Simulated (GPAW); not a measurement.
Computed results, one entry a study.

```json
{"subject": "Near-edge structure at the C K edge of MgCO3 (Magnesite, R-3c)", "lattice_ang": [[2.3165, 1.3374, 5.0053], [-2.3165, 1.3374, 5.0053], [0.0, -2.6749, 5.0053]], "atoms": [["Mg", 0.0, 0.0, 0.0], ["Mg", 0.5, 0.5, 0.5], ["O", 0.5276, 0.25, 0.9724], ["O", 0.25, 0.9724, 0.5276], ["O", 0.9724, 0.5276, 0.25], ["O", 0.4724, 0.75, 0.0276], ["O", 0.75, 0.0276, 0.4724], ["O", 0.0276, 0.4724, 0.75], ["C", 0.25, 0.25, 0.25], ["C", 0.75, 0.75, 0.75]], "method": "X-ray absorption from dipole matrix elements to empty bands, plane-wave PAW LDA (and 1 further level or step)", "program": "GPAW 26.7.0", "settings_of_one_run": "absorber element C, edge K, core hole FCH, cutoff 500 eV, 5×5×5 k-mesh, smearing width 0.02 eV, charge keyword 0 e, hole distance 4.633 Å, k mesh spectrum 6×6×6, empty bands 59, core width tabulated 0.0868 eV", "cost": "7 runs, 22 min in all on 2 MPI ranks of Arm Neoverse V2, shared host (the runs of this entry)", "notes": "The holes are only 4.6 Å apart, so the shape is probably not converged with cell size; no larger cell was run here. The mesh is coarse (0.30 Å⁻¹ between points), so small maxima may be mesh ripples. The structure is a published determination, not relaxed.", "results": {"absorber_and_edge": "C K, atom 9 of the ground-state input (counted from 1)", "surroundings": "3 O at 1.29 Å (trigonal planar, site symmetry 32)", "highest_intensity_below_16_ev": "0.5 eV above the zero, height 4.63", "photon_energy_of_the_zero_with_the_added_terms": "284.2 eV (raw 290.8 eV; LDA puts this hole about 3 eV below PBE, itself good to a few eV)"}}
```

[Logs are printed without paths, hosts, clocks, repeated set-up lines and the standing remarks that a program may print on its own settings, such as how far it seeks lower states.]

[Hosts, paths, dates, database ids (printed as entryN), source tags and the programs' standing remarks are cut or masked in the printed files.]

[Lists of maxima count a maximum above −3 eV only where it reaches 4 % of the highest in the window and stands out from its surroundings by 2 % of it (1.5 % where it reaches 55 %); shoulders and weaker maxima are passed over, and of the rest the first, up to two pre-edge ones and the few strongest are named.]
